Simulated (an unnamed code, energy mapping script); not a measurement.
## CrI2 monolayer: energy mapping under r²SCAN+U (2.27 eV) (strain in the xy plane -2 %)

How strongly do the moments of CrI2 monolayer couple under r²SCAN+U (2.27 eV)? The plan is to run several orders and fit a Heisenberg model.

Main program and level: unnamed code; r²SCAN with U = 2.27 eV on Cr d, ortho-atomic projectors; plane waves, U on orthogonalised atomic orbitals unless named otherwise, collinear spin, no spin–orbit coupling.

## 1. The starting structure

The cell holds 3 atoms: 1 Cr and 2 I. Cell: a = 4.019 Å, b = 4.019 Å, c = 18.259 Å, α = 90.0°, β = 90.0°, γ = 120.0°. It derives from CrI2. one layer cut from the bulk crystal, unrelaxed, 15 A of vacuum. Vacuum lies along c.

The cell comes from a database of computed structures, and need not be the one that the compound takes in experiment.

This cell differs from the given one by: strain in the xy plane -2 %. Atoms follow the cell and are not relaxed.

The U corrects the self-interaction that lets semilocal functionals spread d and f electrons too far. Its value here is typed, not computed.

## 2. A run to fix the orbital filling

A corrected shell can settle in several orbital fillings. One parallel run, with an occupation width a fifth wider than the orders use, therefore is to supply the occupation matrices. All orders start from them.

The input, input.yaml:

```yaml
crystal:
  lattice:
    - [4.0191679013, 0.0, 0.0]
    - [-2.0095839506, 3.4807015044, 0.0]
    - [0.0, 0.0, 18.25888]
  atoms:
    - { symbol: Cr, position: [0.666667, 0.333333, 0.500291], spin: 3.0 }
    - { symbol: I, position: [3.33e-07, 0.999999667, 0.410759] }
    - { symbol: I, position: [0.333333667, 0.666666333, 0.589241] }
magnetization:
  spin_polarized: true
kpoints:
  mp_grid: { grid: [7, 7, 1] }
hamiltonian:
  xc: r2scan
  hubbard:
    sites: [{ species: Cr, l: d, u_eff: 2.27 }]
    projectors: ortho-atomic
scf:
  occupations: { method: fermi_dirac, width: 0.036 }
output:
  eigenvalues: true
```

Command:

```sh
$ dft run input.yaml --threads 4 --pin off --max-ram 8192MiB --backend cpu --events-out ev --progress --plain --runs-dir out
```

Numbers of over 12 decimals in the logs are rounded to 6 here.

What it wrote:

```text
Engine: dft, aarch64-unknown-linux-gnu
Pseudopotentials: kind: paw
Pseudopotential: Cr, paw, valence charge 14, recommended cutoff 500 eV (meta_gga), Cr.paw
Pseudopotential: I, paw, valence charge 17, recommended cutoff 500 eV (meta_gga), I.paw
Functional definition: r2SCAN
  parameter k0 = 0.174
  parameter k1 = 0.065
  parameter a1 = 4.9479
  exchange = r2scan_x(k0 = k0, k1 = k1, a1 = a1)
  correlation = r2scan_c
Crystal: 3 atoms, lattice volume = 255.433 Å³
Basis set: ecut = 500 eV, 6541 PW (Γ), exchange–correlation on 120×120×540 points (64 copies of the dense FFT grid, shifted against one another)
Bands: 31, of which v1, the nominal top of the filled ones, is band 24 counted from 1 (23 counted from 0)
Symmetry: 6 space group operations
Space group: P3m1 (ITA 156), of the structure as read, at distance tolerance 6.3e-5 Å
Magnetic group: BNS 156.49 (UNI 1279), of the structure as read, at distance tolerance 6.3e-5 Å
k-points: 8 of 49 (time reversal used)
Non-local potential: Cr, projectors of the file, l = 0: 3, l = 1: 2, l = 2: 3, l = 3: 1
Non-local potential: I, projectors of the file, l = 0: 2, l = 1: 2, l = 2: 2, l = 3: 2
PAW form: soft (Blöchl's): semilocal exchange-correlation on the pseudo side does not see the compensation charge
PAW frozen core: Cr, regenerated for the run's functional (the file was generated under x = pbe(κ = 0.804, μ = 0.219515), c = pbe(β = 0.066725))
PAW frozen core: I, regenerated for the run's functional (the file was generated under x = pbe(κ = 0.804, μ = 0.219515), c = pbe(β = 0.066725))
PAW one-centre angular grid: Cr, 590 points (default); XC on 160 Gauss nodes
PAW one-centre angular grid: I, 590 points (default); XC on 160 Gauss nodes
Initial density: superposition of atomic densities (neutral atoms: chi_scale 0, normalization atom)
Starting moments: Σ|m| = 3 μB on 1 of 3 sites
Initial wavefunctions: pseudopotential atomic-orbital guess
Functional: x = r2scan, c = r2scan; τ floored in thin density (d = 2e-4 eV/Å³)
SCF iter   1: F=—  HF=-18438.735384 eV  |F-HF|=—  |Δ(HF+E_count)|=         —  Δρ=2.18e-2 (↑1.04e-2 ↓2.18e-2)  dr2=2.19e0  dr2_τ=2.90e-2  dr2_m=3.22e-1  M=4.000 μB ∫|m|=4.073 μB  β_m=1.00  ethr=3.10e-3  ⟨swp⟩=12.1  Hψ=2814  notcnv=0
preconditioner: auto → Resta (q_TF=auto, 2.065 Å⁻¹)  ε∞=2.2  [insulator: Δε(μ)=0.140 eV  Ē_g=9.665 eV  σ=0.036 eV  W_gap=0.75  n_scr=42 (ndim 8)  ℏωp=10.4 eV  f_vac=0.623  D(μ)=1.61/eV (n_scr^D=6)  ε∞_Penn≈2.2  vacuum switching on, ρ_ref=6.8e-3 e/Å³]
spin=Collinear: Resta preconditioning applied to the charge; magnetization (m = ρ↑ − ρ↓) channel mixes plain (no charge-response kernel on spin).
[...]
k-points: 16 of 49 (time reversal used)
[...]
Starting moments: Σ|m| = 3 μB on 1 of 3 sites; this step starts from the density that it was given
[...]
spin=Collinear: Resta preconditioning applied to the charge; magnetization (m = ρ↑ − ρ↓) channel mixes plain (no charge-response kernel on spin).
[...]
SCF 2 converged in 7 iterations: F = -18439.653334 eV  dr2 = 1.42e-8
[...]
spin=Collinear: Resta preconditioning applied to the charge; magnetization (m = ρ↑ − ρ↓) channel mixes plain (no charge-response kernel on spin).
[...]
SCF 3 converged in 2 iterations: F = -18439.653334 eV  dr2 = 2.09e-9
Symmetry: 1 space group operations
k-points: 25 of 49 (time reversal used)
[...]
spin=Collinear: Resta preconditioning applied to the charge; magnetization (m = ρ↑ − ρ↓) channel mixes plain (no charge-response kernel on spin).
[...]
an SCF along what the orbitals of the run's state read of its open shells (or to have them read: on a GPU, or by another smearing), with 5 of the crystal's symmetry operations given up (25 k-points in place of 8), reached no lower state that the run goes on to. This is no proof of a minimum
SCF converged after 2 iterations
Magnetization: 4.0000 μB (26.0000 up, 22.0000 down)
Absolute magnetization: 4.2872 μB (∫|ρ↑−ρ↓|, with the PAW one-centre terms)
Spin contamination: 0.0800 ħ² per cell (⟨S²⟩ above its minimum at these occupations)
Per-site moments (μB) at R_I (Å): [(3.783866, 1.168356), (-0.047936, 1.170875), (-0.047282, 1.168356)]
Free energy (F): -18439.653334 eV
Harris-Foulkes:  -18439.653334 eV  (|F-HF|=1.23e-9)
Internal energy: -18439.653156 eV  (E = F + TS)
E sigma→0 (E₀):  -18439.653245 eV
Entropy (-TS):   -0.000178 eV (-0.059 meV/atom)
Fermi energy:    0.007269 eV
--- Per-component energies (eV) ---
  E_band       = -1449.556751
  E_kinetic    = 719.817770
  E_local      = -29107.346035  (includes V_loc(G=0)·N_el)
  E_nonlocal   = -93.310661
  E_hartree    = 14297.301989
  E_xc         = -377.062947
  E_vxc        = -475.977884  (∫ρ·V_xc dr)
  E_hubbard    = 0.655057  (on-site DFT+U / exact-exchange correction)
  E_vhub       = -4.009480  (the Hubbard potential's part of the band-sum identity)
  E_paw        = -10887.207551  (= ΣΔE_a)
  E_vpaw       = -1112.337617  (= ΣTr[D̂ρ^β])
  E_aug_tail   = 0.000169  (compensation charges beyond the density's cutoff)
  E_vtau       = 29.003221  (kinetic-family band-sum trace: ∫τ·v_τ [+ j·A + Jᵃ·Aᵃ] dr)
  E_ewald      = 7007.625275
  E_core_change = -0.126221  (= ΣΔE_core)
  E_smearing   = -0.000178  (= −TS)
  E_closure    = -0.000000  (closes the sum)
  Σ components = -18439.653334   (vs F -18439.653334, Δ=0.00e0)
--- Band table (eV; the first three rows and the last of 32) ---
  k-point 0 ↑: bands = [... 20 lower, -2.9993, -2.6091, -2.5503, -1.7015, -1.6612, -0.1369, 0.7034, 3.5974, ... 3 higher]
  k-point 1 ↑: bands = [... 20 lower, -3.4335, -2.6504, -2.4009, -2.1631, -1.7889, -0.2512, 0.3002, 4.1940, ... 3 higher]
  k-point 2 ↑: bands = [... 20 lower, -3.7814, -2.8943, -2.6050, -2.5142, -2.2328, -0.3592, 0.2718, 3.7392, ... 3 higher]
  k-point 15 ↓: bands = [... 20 lower, -2.9424, -2.5727, 2.8724, 2.9362, 3.6049, 4.3037, 4.6213, 4.9037, ... 3 higher]
Occupation matrices written to <dir>
```

Run time: 3.3 min. Hardware: 4 threads of Arm Neoverse V1, shared host; peak memory 1.7 GiB; 13 min of CPU time.

This step gave:

```
final state                       : ferromagnetic
electrons in the corrected shells : 4.687 e
largest moment                    : 3.784 μB
```

## 3. Order 1: parallel, cell A of 6 atoms

Each cell gets its own parallel run on the same mesh, so that most of the mesh error cancels in the differences.

The input, input.yaml:

```yaml
crystal:
  lattice:
    - [4.0191679013, 0.0, 0.0]
    - [-4.0191679013, 6.9614030088, 0.0]
    - [0.0, 0.0, 18.25888]
  atoms:
    - { symbol: Cr, position: [0.666667, 0.1666665, 0.500291], spin: 3.0 }
    - { symbol: Cr, position: [0.666667, 0.6666665, 0.500291], spin: 3.0 }
    - { symbol: I, position: [3.33e-07, 0.499999834, 0.410759] }
    - { symbol: I, position: [3.33e-07, 0.999999834, 0.410759] }
    - { symbol: I, position: [0.333333667, 0.333333166, 0.589241] }
    - { symbol: I, position: [0.333333667, 0.833333166, 0.589241] }
magnetization:
  spin_polarized: true
kpoints:
  mp_grid: { grid: [8, 4, 1] }
hamiltonian:
  xc: r2scan
  hubbard:
    sites:
      - { species: Cr, l: d, u_eff: 2.27 }
      - { site: 0, l: d, u_eff: 2.27, starting_ns: [{ spin: up, occupation_matrix: cr1_major }, { spin: down, occupation_matrix: cr1_minor }] }
      - { site: 1, l: d, u_eff: 2.27, starting_ns: [{ spin: up, occupation_matrix: cr1_major }, { spin: down, occupation_matrix: cr1_minor }] }
    projectors: ortho-atomic
    occupation_matrices:
      cr1_major:
        matrix:
          - [0.993, 0.0, 0.001, 0.0, 0.0]
          - [0.0, 0.989, 0.0, 0.0, 0.004]
          - [0.001, 0.0, 0.557, 0.287, 0.0]
          - [0.0, 0.0, 0.287, 0.805, 0.0]
          - [0.0, 0.004, 0.0, 0.0, 0.992]
      cr1_minor:
        matrix:
          - [0.03, 0.0, 0.0, 0.0, 0.0]
          - [0.0, 0.086, 0.0, 0.0, -0.039]
          - [0.0, 0.0, 0.107, -0.054, 0.0]
          - [0.0, 0.0, -0.054, 0.068, 0.0]
          - [0.0, -0.039, 0.0, 0.0, 0.059]
scf:
  occupations: { method: fermi_dirac, width: 0.03 }
output:
  eigenvalues: true
```

What it wrote:

```text
[...]
Crystal: 6 atoms, lattice volume = 510.866 Å³
Basis set: ecut = 500 eV, 12981 PW (Γ), exchange–correlation on 120×240×540 points (64 copies of the dense FFT grid, shifted against one another)
Bands: 62, of which v1, the nominal top of the filled ones, is band 48 counted from 1 (47 counted from 0)
Symmetry: 4 space group operations
[...]
k-points: 13 of 32 (time reversal used)
[...]
Starting moments: Σ|m| = 6 μB on 2 of 6 sites
[...]
SCF iter   1: F=—  HF=-36878.327479 eV  |F-HF|=—  |Δ(HF+E_count)|=         —  Δρ=2.21e-2 (↑1.83e-2 ↓2.21e-2)  dr2=5.77e0  dr2_τ=7.56e-2  dr2_m=8.29e-1  M=8.000 μB ∫|m|=8.078 μB  β_m=1.00  ethr=3.10e-3  ⟨swp⟩=12.1  Hψ=8146  notcnv=0  defer=3
[...]
SCF iter  13: F=-36879.307078 eV  HF=-36879.307078 eV  |F-HF|=1.24e-7  |Δ(HF+E_count)|=   5.76e-7  Δρ=1.49e-6 (↑1.49e-6 ↓1.43e-6)  dr2=2.06e-8  dr2_τ=6.80e-10  dr2_m=6.25e-10  M=8.000 μB ∫|m|=8.569 μB  ethr=1.04e-10  ⟨swp⟩=16.2  Hψ=6961  notcnv=0
SCF 1 converged in 13 iterations: F = -36879.307078 eV  dr2 = 2.06e-8
[...]
this state was not tested for a lower state beside it, because the mixer in use, unlike msr1, does not test its closes by its own steps (another_mixer; see scf.mixing.algorithm and scf.lower_state_search)
SCF converged after 13 iterations
Magnetization: 8.0000 μB (52.0000 up, 44.0000 down)
Absolute magnetization: 8.5749 μB (∫|ρ↑−ρ↓|, with the PAW one-centre terms)
[...]
Per-site moments (μB) at R_I (Å): [(3.783959, 1.168356), (3.783959, 1.168356), (-0.047986, 1.170875), (-0.047986, 1.170875), (-0.047330, 1.168356), (-0.047330, 1.168356)]
Free energy (F): -36879.307078 eV
[...]
Internal energy: -36879.306908 eV  (E = F + TS)
E sigma→0 (E₀):  -36879.306993 eV
Entropy (-TS):   -0.000170 eV (-0.028 meV/atom)
Fermi energy:    -0.009081 eV
[...]
--- Specified on-site occupations, and those of the state reported ---
  electrons in the specified blocks: 9.3720 specified, 9.3739 found
  site 0 (l=d) ↓: largest change of an orbital's occupation 0.0008; electrons 0.3500 specified, 0.3499 found; spectral distance 0.0011
[...]
site 0 (l=d) ↑: largest change of an orbital's occupation 0.0005; electrons 4.3360 specified, 4.3370 found; spectral distance 0.0006
[...]
--- Band table (eV; the first three rows and the last of 26) ---
  k-point 0 ↑: bands = [... 44 lower, -2.9994, -2.6161, -2.6093, -2.5502, -1.7017, -1.6614, -0.3756, -0.1370, ... 10 higher]
  k-point 1 ↑: bands = [... 44 lower, -2.6409, -2.6042, -2.5922, -2.4111, -2.0867, -1.7566, -0.3741, -0.2306, ... 10 higher]
  k-point 2 ↑: bands = [... 44 lower, -2.5352, -2.5352, -2.4632, -2.4632, -2.0964, -2.0964, -0.3441, -0.3441, ... 10 higher]
  k-point 12 ↓: bands = [... 44 lower, 2.8468, 2.8468, 3.3357, 3.3357, 3.4141, 3.4141, 4.2868, 4.2868, ... 10 higher]
Occupation matrices written to <dir>
```

Run time: 62 s. Hardware: 4 threads; peak memory 2.5 GiB; 4 min of CPU time.

Spin moment in the sphere by atom:

```
atom  spin moment in the sphere (μB)
 Cr1                            3.78
 Cr2                            3.78
  I3                           -0.05
  I4                           -0.05
  I5                           -0.05
  I6                           -0.05
```

The run ends ferromagnetic.

## 4. Run 2 (compensated +−; cell A, 6 atoms)

This order reverses 4 of the 6 neighbours at 4.02 Å and 4 of the 6 neighbours at 6.96 Å, counted for an average magnetic atom.

Edit input.yaml of step 3 so:

```diff
@@ -7,3 +7,3 @@
     - { symbol: Cr, position: [0.666667, 0.1666665, 0.500291], spin: 3.0 }
-    - { symbol: Cr, position: [0.666667, 0.6666665, 0.500291], spin: 3.0 }
+    - { symbol: Cr, position: [0.666667, 0.6666665, 0.500291], spin: -3.0 }
     - { symbol: I, position: [3.33e-07, 0.499999834, 0.410759] }
@@ -22,3 +22,3 @@
       - { site: 0, l: d, u_eff: 2.27, starting_ns: [{ spin: up, occupation_matrix: cr1_major }, { spin: down, occupation_matrix: cr1_minor }] }
-      - { site: 1, l: d, u_eff: 2.27, starting_ns: [{ spin: up, occupation_matrix: cr1_major }, { spin: down, occupation_matrix: cr1_minor }] }
+      - { site: 1, l: d, u_eff: 2.27, starting_ns: [{ spin: up, occupation_matrix: cr1_minor }, { spin: down, occupation_matrix: cr1_major }] }
     projectors: ortho-atomic
```

What it wrote:

```text
[...]
Crystal: 6 atoms, lattice volume = 510.866 Å³
Basis set: ecut = 500 eV, 12981 PW (Γ), exchange–correlation on 120×240×540 points (64 copies of the dense FFT grid, shifted against one another)
Bands: 62, of which v1, the nominal top of the filled ones, is band 48 counted from 1 (47 counted from 0)
Symmetry: 2 space group operations
[...]
k-points: 13 of 32 (time reversal used)
[...]
Starting moments: Σ|m| = 6 μB on 2 of 6 sites
Starting magnetic order: antiferromagnet; a translation exchanges its spin sublattices: spin-degenerate at every k-point
[...]
SCF iter   1: F=—  HF=-36878.385244 eV  |F-HF|=—  |Δ(HF+E_count)|=         —  Δρ=2.03e-2 (↑2.03e-2 ↓2.03e-2)  dr2=5.92e0  dr2_τ=7.48e-2  dr2_m=7.99e-1  M=0.000 μB ∫|m|=7.990 μB  β_m=1.00  ethr=3.10e-3  ⟨swp⟩=8.5  Hψ=3715  notcnv=0  defer=38
[...]
SCF iter  14: F=-36879.313605 eV  HF=-36879.313605 eV  |F-HF|=5.50e-8  |Δ(HF+E_count)|=   2.45e-7  Δρ=2.09e-6 (↑2.09e-6 ↓2.09e-6)  dr2=1.29e-8  dr2_τ=7.27e-10  dr2_m=1.36e-8  M=0.000 μB ∫|m|=8.562 μB  ethr=2.70e-11  ⟨swp⟩=5.8  Hψ=2672  notcnv=0
SCF 1 converged in 14 iterations: F = -36879.313605 eV  dr2 = 1.29e-8
[...]
SCF converged after 14 iterations
Magnetization: 0.0000 μB (48.0000 up, 48.0000 down)
Absolute magnetization: 8.5651 μB (∫|ρ↑−ρ↓|, with the PAW one-centre terms)
[...]
Per-site moments (μB) at R_I (Å): [(3.761959, 1.168356), (-3.761959, 1.168356), (-0.040106, 1.170875), (0.040106, 1.170875), (0.039687, 1.168356), (-0.039687, 1.168356)]
Free energy (F): -36879.313605 eV
[...]
Internal energy: -36879.313594 eV  (E = F + TS)
E sigma→0 (E₀):  -36879.313599 eV
Entropy (-TS):   -0.000011 eV (-0.002 meV/atom)
Fermi energy:    -0.094603 eV
[...]
--- Specified on-site occupations, and those of the state reported ---
  electrons in the specified blocks: 9.3720 specified, 9.3858 found
[...]
--- Band table (eV; the first three rows and the last of 26) ---
  k-point 0 ↑: bands = [... 44 lower, -2.2101, -1.7178, -1.6605, -0.4161, 0.6478, 2.8346, 2.9212, 3.4538, ... 10 higher]
  k-point 1 ↑: bands = [... 44 lower, -2.2394, -2.2135, -1.8140, -0.3850, 0.4166, 2.8238, 3.0868, 3.5076, ... 10 higher]
  k-point 2 ↑: bands = [... 44 lower, -2.4289, -2.1978, -2.0481, -0.3572, 0.2235, 2.7972, 3.0566, 3.6421, ... 10 higher]
  k-point 12 ↓: bands = [... 44 lower, -2.6457, -2.5494, -2.4901, -0.5568, 0.1519, 2.8216, 3.3170, 3.4034, ... 10 higher]
Occupation matrices written to <dir>
```

The job ended after 45 s (4 threads; peak memory 2.4 GiB; 2.9 min of CPU time).

Spin moment in the sphere by atom:

```csv
atom,spin moment in the sphere (μB)
Cr1,3.76
Cr2,-3.76
I3,-0.04
I4,0.04
I5,0.04
I6,-0.04
```

The run ends antiferromagnetic, 3.30 meV a magnetic atom below the parallel order of its cell.

## 5. Parallel start in cell B (9 atoms)

A new cell needs its own zero of energy.

The input, input.yaml:

```yaml
crystal:
  lattice:
    - [0.0, 6.9614030088, 0.0]
    - [-6.0287518519, 10.4421045133, 0.0]
    - [0.0, 0.0, 18.25888]
  atoms:
    - { symbol: Cr, position: [0.666667, 0.666666333, 0.500291], spin: 3.0 }
    - { symbol: Cr, position: [0.666667, 0.999999667, 0.500291], spin: 3.0 }
    - { symbol: Cr, position: [0.666667, 0.333333, 0.500291], spin: 3.0 }
    - { symbol: I, position: [3.33e-07, 0.333333, 0.410759] }
    - { symbol: I, position: [3.33e-07, 0.666666334, 0.410759] }
    - { symbol: I, position: [3.33e-07, 0.999999667, 0.410759] }
    - { symbol: I, position: [0.333333667, 0.999999666, 0.589241] }
    - { symbol: I, position: [0.333333667, 0.333333, 0.589241] }
    - { symbol: I, position: [0.333333667, 0.666666333, 0.589241] }
magnetization:
  spin_polarized: true
kpoints:
  mp_grid: { grid: [7, 7, 1] }
hamiltonian:
  xc: r2scan
  hubbard:
    sites:
      - { species: Cr, l: d, u_eff: 2.27 }
      - { site: 0, l: d, u_eff: 2.27, starting_ns: [{ spin: up, occupation_matrix: cr1_major }, { spin: down, occupation_matrix: cr1_minor }] }
      - { site: 1, l: d, u_eff: 2.27, starting_ns: [{ spin: up, occupation_matrix: cr1_major }, { spin: down, occupation_matrix: cr1_minor }] }
      - { site: 2, l: d, u_eff: 2.27, starting_ns: [{ spin: up, occupation_matrix: cr1_major }, { spin: down, occupation_matrix: cr1_minor }] }
    projectors: ortho-atomic
    occupation_matrices:
      cr1_major:
        matrix:
          - [0.993, 0.0, 0.001, 0.0, 0.0]
          - [0.0, 0.989, 0.0, 0.0, 0.004]
          - [0.001, 0.0, 0.557, 0.287, 0.0]
          - [0.0, 0.0, 0.287, 0.805, 0.0]
          - [0.0, 0.004, 0.0, 0.0, 0.992]
      cr1_minor:
        matrix:
          - [0.03, 0.0, 0.0, 0.0, 0.0]
          - [0.0, 0.086, 0.0, 0.0, -0.039]
          - [0.0, 0.0, 0.107, -0.054, 0.0]
          - [0.0, 0.0, -0.054, 0.068, 0.0]
          - [0.0, -0.039, 0.0, 0.0, 0.059]
scf:
  occupations: { method: fermi_dirac, width: 0.03 }
output:
  eigenvalues: true
```

What it wrote:

```text
Warning: crystal.symmetry: narrowed to the stabiliser of the occupation matrices — unitary ops 18 → 6; lowered by the specified shells (site 0, l: d), (site 1, l: d), (site 2, l: d); largest admitted image defect 9.6e-12, smallest excluded 3.2e-1 — at a splitting's scale: the group the occupation matrices' own texture admits
[...]
Crystal: 9 atoms, lattice volume = 766.299 Å³
[...]
k-point 1 ↑: bands = [... 68 lower, -2.7348, -2.6850, -2.5222, -2.4766, -2.3214, -1.7742, -1.7427, -0.9260, ... 16 higher]
  k-point 2 ↑: bands = [... 68 lower, -3.0243, -2.4913, -2.4713, -2.3914, -2.3799, -1.9388, -1.9364, -0.7430, ... 16 higher]
  k-point 15 ↓: bands = [... 68 lower, 2.9247, 3.1444, 3.1677, 3.1784, 3.4787, 3.6863, 3.8261, 3.8729, ... 16 higher]
Occupation matrices written to <dir>
[key lines of the parts left out:]
SCF converged after 14 iterations
Magnetization: 12.0000 μB (78.0000 up, 66.0000 down)
Free energy (F): -55318.960952 eV
Fermi energy:    -0.017679 eV
```

Run time: 3.8 min. Hardware: 4 threads; peak memory 5.6 GiB.

The run ends ferromagnetic. For each magnetic atom its energy differs from the parallel run of the first cell by -0.13 meV, an error that one common reference would have brought in.

(Continued in part 2 of 2.)

[Logs and program files are shortened in this print: banners, set-up blocks, solver, clock and traceback lines can be left out without a mark of their own.]

[Logs are printed without paths, hosts, clocks, repeated set-up lines and the standing remarks that a program may print on its own settings, such as how far it seeks lower states.]

[Hosts, paths, dates, database ids (printed as entryN), source tags and the programs' standing remarks are cut or masked in the printed files.]

[Where a cell is said to come from a database of computed structures, the database is the Materials Project.]
